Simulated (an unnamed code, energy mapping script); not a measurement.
# Spin model of Ba2CoWO6 from collinear orders

How strongly do the moments of Ba2CoWO6 couple under PBE+U (3.5 eV)? The plan is to run several orders and fit a Heisenberg model.

Calculated with the unnamed code; PBE with U = 3.5 eV on Co d, ortho-atomic projectors; plane waves, U on orthogonalised atomic orbitals unless named otherwise, collinear spin, no spin–orbit coupling.

This is a report of a sequence of runs, with most program output left out.

## 1. The structure

It takes space group Fm-3m (No. 225, cubic). The conventional cell has a = 8.108 Å, b = 8.108 Å, c = 8.108 Å, α = 90.00°, β = 90.00°, γ = 90.00°. Nearest to Ba lie 12 O at 2.87 Å. Nearest to Co lie 6 O at 2.13 Å. Nearest to W lie 6 O at 1.93 Å. Nearest to O lie 1 W at 1.93 Å and 1 Co at 2.13 Å and 4 Ba at 2.87 Å. Farther neighbours and most contacts between anions are not listed.

The U corrects the self-interaction that lets semilocal functionals spread d and f electrons too far. Its value here is typed, not computed.

## 2. Probe run

One run in the crystal's own cell, under PBE with U = 3.15 eV on Co d, ortho-atomic projectors, shows which elements keep a moment. Transition or f elements with 0.3 μB or more enter the spin model; moments induced on other atoms do not.

Contents of input.yaml:

```yaml
crystal:
  lattice:
    - [0.0, 4.053995, 4.053995]
    - [4.053995, 0.0, 4.053995]
    - [4.053995, 4.053995, 0.0]
  atoms:
    - { symbol: Ba, position: [0.25, 0.25, 0.25] }
    - { symbol: Ba, position: [0.75, 0.75, 0.75] }
    - { symbol: Co, position: [0.0, 0.0, 0.0], spin: 3.0 }
    - { symbol: W, position: [0.5, 0.5, 0.5] }
    - { symbol: O, position: [0.7375, 0.2625, 0.2625] }
    - { symbol: O, position: [0.2625, 0.7375, 0.2625] }
    - { symbol: O, position: [0.2625, 0.7375, 0.7375] }
    - { symbol: O, position: [0.7375, 0.2625, 0.7375] }
    - { symbol: O, position: [0.2625, 0.2625, 0.7375] }
    - { symbol: O, position: [0.7375, 0.7375, 0.2625] }
magnetization:
  spin_polarized: true
kpoints:
  mp_grid: { grid: [6, 6, 6] }
hamiltonian:
  xc: pbe
  hubbard:
    sites: [{ species: Co, l: d, u_eff: 3.15 }]
    projectors: ortho-atomic
scf:
  occupations: { method: fermi_dirac, width: 0.05 }
output:
  eigenvalues: true
```

The run is started by

```console
$ dft run input.yaml --threads 8 --pin off --max-ram 14336MiB --backend cpu --events-out ev --progress --plain --runs-dir out
```

It took 60 s on 8 threads of Arm Neoverse V2, shared host; peak memory 2.7 GiB; 7.7 min of CPU time.

Spin moment in the sphere by atom:

| atom | spin moment in the sphere (μB) |
| --- | --- |
| Ba1 | 0.00 |
| Ba2 | 0.00 |
| Co3 | 2.60 |
| W4 | 0.02 |
| O5 | 0.04 |
| O6 | 0.04 |
| O7 | 0.04 |
| O8 | 0.04 |
| O9 | 0.04 |
| O10 | 0.04 |

The run ends ferromagnetic; Co carries the moments.

## 3. One set of occupation matrices for all orders

A corrected shell can settle in several orbital fillings. One parallel run, with an occupation width a fifth wider than the orders use, therefore is to supply the occupation matrices. All orders start from them.

Edit input.yaml of step 2 so:

```diff
@@ -23,6 +23,6 @@
   hubbard:
-    sites: [{ species: Co, l: d, u_eff: 3.15 }]
+    sites: [{ species: Co, l: d, u_eff: 3.5 }]
     projectors: ortho-atomic
 scf:
-  occupations: { method: fermi_dirac, width: 0.05 }
+  occupations: { method: fermi_dirac, width: 0.06 }
 output:
```

The job ended after 59 s (8 threads; peak memory 2.7 GiB).

Numbers from this step:

```yaml
final_state: ferromagnetic
electrons_in_the_corrected_shells: 7.268 e
largest_moment: 2.605 μB
```

## 4. Order 1: parallel, cell A of 20 atoms

Each cell gets its own parallel run on the same mesh, so that most of the mesh error cancels in the differences.

Contents of input.yaml:

```yaml
crystal:
  lattice:
    - [0.0, -4.053995, -4.053995]
    - [0.0, 4.053995, -4.053995]
    - [8.10799, 0.0, 0.0]
  atoms:
    - { symbol: Ba, position: [0.0, 0.5, 0.75] }
    - { symbol: Ba, position: [0.5, 0.0, 0.25] }
    - { symbol: Ba, position: [0.0, 0.5, 0.25] }
    - { symbol: Ba, position: [0.5, 0.0, 0.75] }
    - { symbol: Co, position: [0.5, 0.5, 0.5], spin: 3.0 }
    - { symbol: Co, position: [0.0, 0.0, 0.0], spin: 3.0 }
    - { symbol: W, position: [0.5, 0.5, 0.0] }
    - { symbol: W, position: [0.0, 0.0, 0.5] }
    - { symbol: O, position: [0.5, 0.5, 0.7625] }
    - { symbol: O, position: [0.0, 0.0, 0.2625] }
    - { symbol: O, position: [0.7375, 0.2625, 0.0] }
    - { symbol: O, position: [0.2375, 0.7625, 0.5] }
    - { symbol: O, position: [0.5, 0.5, 0.2375] }
    - { symbol: O, position: [0.0, 0.0, 0.7375] }
    - { symbol: O, position: [0.2625, 0.7375, 0.0] }
    - { symbol: O, position: [0.7625, 0.2375, 0.5] }
    - { symbol: O, position: [0.7375, 0.7375, 0.0] }
    - { symbol: O, position: [0.2375, 0.2375, 0.5] }
    - { symbol: O, position: [0.2625, 0.2625, 0.0] }
    - { symbol: O, position: [0.7625, 0.7625, 0.5] }
magnetization:
  spin_polarized: true
kpoints:
  mp_grid: { grid: [5, 5, 3] }
hamiltonian:
  xc: pbe
  hubbard:
    sites:
      - { species: Co, l: d, u_eff: 3.5 }
      - { site: 4, l: d, u_eff: 3.5, starting_ns: [{ spin: up, occupation_matrix: co3_major }, { spin: down, occupation_matrix: co3_minor }] }
      - { site: 5, l: d, u_eff: 3.5, starting_ns: [{ spin: up, occupation_matrix: co3_major }, { spin: down, occupation_matrix: co3_minor }] }
    projectors: ortho-atomic
    occupation_matrices:
      co3_major:
        matrix:
          - [0.995, 0.0, 0.0, 0.0, 0.0]
          - [0.0, 0.995, 0.001, 0.0, -0.001]
          - [0.0, 0.001, 0.995, 0.0, -0.001]
          - [0.0, 0.0, 0.0, 0.995, 0.0]
          - [0.0, -0.001, -0.001, 0.0, 0.995]
      co3_minor:
        matrix:
          - [0.167, -0.068, -0.068, 0.0, -0.136]
          - [-0.068, 0.653, -0.299, -0.118, 0.299]
          - [-0.068, -0.299, 0.653, 0.118, 0.299]
          - [0.0, -0.118, 0.118, 0.167, 0.0]
          - [-0.136, 0.299, 0.299, 0.0, 0.653]
scf:
  occupations: { method: fermi_dirac, width: 0.05 }
output:
  eigenvalues: true
  write_density: true
  write_potential: true
  elf: true
  volumetric_format: npy
```

It took 52 s on 8 threads; peak memory 2.9 GiB; 6.8 min of CPU time.

Spin moment in the sphere by atom:

| atom | spin moment in the sphere (μB) |
| --- | --- |
| Ba1 | 0.00 |
| Ba2 | 0.00 |
| Ba3 | 0.00 |
| Ba4 | 0.00 |
| Co5 | 2.60 |
| Co6 | 2.60 |
| W7 | 0.02 |
| W8 | 0.02 |
| O9 | 0.04 |
| O10 | 0.04 |
| O11 | 0.04 |
| O12 | 0.04 |
| O13 | 0.04 |
| O14 | 0.04 |
| O15 | 0.04 |
| O16 | 0.04 |
| O17 | 0.04 |
| O18 | 0.04 |
| O19 | 0.04 |
| O20 | 0.04 |

The run ends ferromagnetic.

Spin density in the ac plane of the conventional cell at fractional y = 0.000, with atoms of Co and W and O within 0.2 Å of it.

Ten even steps from '_' (0.00 × 1e0 e/Å³) to '@' (8.23 × 1e0 e/Å³), each cell a mean:
```
++..________________________________________--
..____________________________________________
______________________________________________
______________________________________________
______________________________________________
______________________________________________
______________________________________________
______________________________________________
______________________________________________
______________________..______________________
____________________..++--____________________
____________________::@@++..__________________
______________________::..____________________
______________________________________________
______________________________________________
______________________________________________
______________________________________________
______________________________________________
______________________________________________
______________________________________________
______________________________________________
::__________________________________________..
@@::______________________________________..**
```
Columns run along a (8.1 Å), rows up along c (8.1 Å), edges of the conventional cell, whose origin can differ from the input's. Atoms in or near the plane, at fractional coordinates: Co at (0.50, 0.50), Co at (0.00, 0.00), W at (0.00, 0.50), W at (0.50, 0.00), O at (0.76, 0.50), O at (0.26, 0.00), O at (0.24, 0.50), O at (0.74, 0.00), O at (0.00, 0.26), O at (0.50, 0.76), O at (0.00, 0.74), O at (0.50, 0.24).

ELF in the ac plane of the conventional cell at fractional y = 0.000, with atoms of Co and W and O within 0.2 Å of it. It is the smooth field of the valence electrons, not physical close to the nuclei.

Ten even steps from '0' (0.01) to '9' (0.95), each cell a mean:
```
95137767546456377685138
32026887425663268874123
11003554213332135641011
65300110146776201100145
88620000378678510000478
57730000378568510001686
58720000268787400001587
77410110035664100110367
33114553001111014552123
65247886202332147886236
46457677315873168677365
16457468316983168567364
66348787214652158787256
43136774111110036774124
54212331012332002321145
77620000147876300000477
47730000378678510001586
68730000377468510001587
87410000268777400000368
32101332134554212320123
11114776213442147763001
64127878436665368785125
96138647546146375476139
```
Columns run along a (8.1 Å), rows up along c (8.1 Å), edges of the conventional cell, whose origin can differ from the input's. Atoms in or near the plane, at fractional coordinates: Co at (0.50, 0.50), Co at (0.00, 0.00), W at (0.00, 0.50), W at (0.50, 0.00), O at (0.76, 0.50), O at (0.26, 0.00), O at (0.24, 0.50), O at (0.74, 0.00), O at (0.00, 0.26), O at (0.50, 0.76), O at (0.00, 0.74), O at (0.50, 0.24).

## 5. Compensated +− start in cell A (20 atoms)

This order reverses 8 of the 12 neighbours at 5.73 Å, counted for an average magnetic atom.

Edit input.yaml of step 4 so:

```diff
@@ -11,3 +11,3 @@
     - { symbol: Co, position: [0.5, 0.5, 0.5], spin: 3.0 }
-    - { symbol: Co, position: [0.0, 0.0, 0.0], spin: 3.0 }
+    - { symbol: Co, position: [0.0, 0.0, 0.0], spin: -3.0 }
     - { symbol: W, position: [0.5, 0.5, 0.0] }
@@ -36,3 +36,3 @@
       - { site: 4, l: d, u_eff: 3.5, starting_ns: [{ spin: up, occupation_matrix: co3_major }, { spin: down, occupation_matrix: co3_minor }] }
-      - { site: 5, l: d, u_eff: 3.5, starting_ns: [{ spin: up, occupation_matrix: co3_major }, { spin: down, occupation_matrix: co3_minor }] }
+      - { site: 5, l: d, u_eff: 3.5, starting_ns: [{ spin: up, occupation_matrix: co3_minor }, { spin: down, occupation_matrix: co3_major }] }
     projectors: ortho-atomic
```

It took 21 s on 8 threads; peak memory 2.7 GiB; 2.7 min of CPU time.

Spin moment in the sphere by atom:

| atom | spin moment in the sphere (μB) |
| --- | --- |
| Ba1 | 0.00 |
| Ba2 | 0.00 |
| Ba3 | 0.00 |
| Ba4 | 0.00 |
| Co5 | 2.60 |
| Co6 | -2.60 |
| W7 | -0.01 |
| W8 | 0.01 |
| O9 | 0.03 |
| O10 | -0.03 |
| O11 | -0.04 |
| O12 | 0.04 |
| O13 | 0.03 |
| O14 | -0.03 |
| O15 | -0.04 |
| O16 | 0.04 |
| O17 | -0.04 |
| O18 | 0.04 |
| O19 | -0.04 |
| O20 | 0.04 |

The run ends antiferromagnetic, 0.30 meV a magnetic atom below the parallel order of its cell.

Spin density in the ac plane of the conventional cell at fractional y = 0.000, with atoms of Co and W and O within 0.2 Å of it.

Ten even steps from '_' (-8.16 × 1e0 e/Å³) to '@' (8.23 × 1e0 e/Å³), each cell a mean:
```
..==========================================--
==============================================
==============================================
==============================================
======================++======================
======================++++====================
======================++======================
==============================================
====================++++++====================
==================++++++++++==================
============++====++++##**++++====++==========
==========++++====++**@@##++++==++++++========
==================++++**++++++================
====================++++++++==================
==============================================
==============================================
======================++++====================
======================++======================
==============================================
==============================================
==============================================
--============================================
__--========================================..
```
Columns run along a (8.1 Å), rows up along c (8.1 Å), edges of the conventional cell, whose origin can differ from the input's. Atoms in or near the plane, at fractional coordinates: Co at (0.50, 0.50), Co at (0.00, 0.00), W at (0.00, 0.50), W at (0.50, 0.00), O at (0.76, 0.50), O at (0.26, 0.00), O at (0.24, 0.50), O at (0.74, 0.00), O at (0.00, 0.26), O at (0.50, 0.76), O at (0.00, 0.74), O at (0.50, 0.24).

ELF in the ac plane of the conventional cell at fractional y = 0.000, with atoms of Co and W and O within 0.2 Å of it. It is the smooth field of the valence electrons, not physical close to the nuclei.

Ten even steps from '0' (0.01) to '9' (0.95), each cell a mean:
```
95137767546456377685138
32026887425663268874123
11003554212332135641011
65300110146776201100145
88620000378678510000478
57730000378568510001686
58720000268787400001587
77410110035664100110367
33114553001111014552123
65247886202332147886236
46457677315873168677365
16457468316983168567364
66348787214652158787256
43136774111110036774124
54212331012332002321145
77620000147876300000477
47730000378678510001586
68730000377468510001587
87410000268777400000368
32101332134554212320123
11114776213442147763001
64127878436665368785125
96138647546146375476139
```
Columns run along a (8.1 Å), rows up along c (8.1 Å), edges of the conventional cell, whose origin can differ from the input's. Atoms in or near the plane, at fractional coordinates: Co at (0.50, 0.50), Co at (0.00, 0.00), W at (0.00, 0.50), W at (0.50, 0.00), O at (0.76, 0.50), O at (0.26, 0.00), O at (0.24, 0.50), O at (0.74, 0.00), O at (0.00, 0.26), O at (0.50, 0.76), O at (0.00, 0.74), O at (0.50, 0.24).

## 6. The same order with other settings

The input is changed once more, to see how this run answers a poor choice.

Edit input.yaml of step 5 so:

```diff
@@ -55,7 +55,4 @@
   occupations: { method: fermi_dirac, width: 0.05 }
+  max_iter: 3
 output:
   eigenvalues: true
-  write_density: true
-  write_potential: true
-  elf: true
-  volumetric_format: npy
```

Elapsed: 19 s, on 8 threads; peak memory 2.7 GiB.

The program's message: “Error: did not converge after 3 iterations: dr2 = 1.10e1 (threshold 1.00e-7), under the density mixer `msr1`, which `scf.mixing.algorithm: auto` chose by the deck's other keys (type `scf.mixing.algori …”

The fault put into the input: too few SCF iterations (scf.max_iter = 3).

[end of part 1 of 2]

[Logs and program files are shortened in this print: banners, set-up blocks, solver, clock and traceback lines can be left out without a mark of their own.]

[Logs are printed without paths, hosts, clocks, repeated set-up lines and the standing remarks that a program may print on its own settings, such as how far it seeks lower states.]

[Hosts, paths, dates, database ids (printed as entryN), source tags and the programs' standing remarks are cut or masked in the printed files.]

[Where a cell is said to come from a database of computed structures, the database is the Materials Project.]
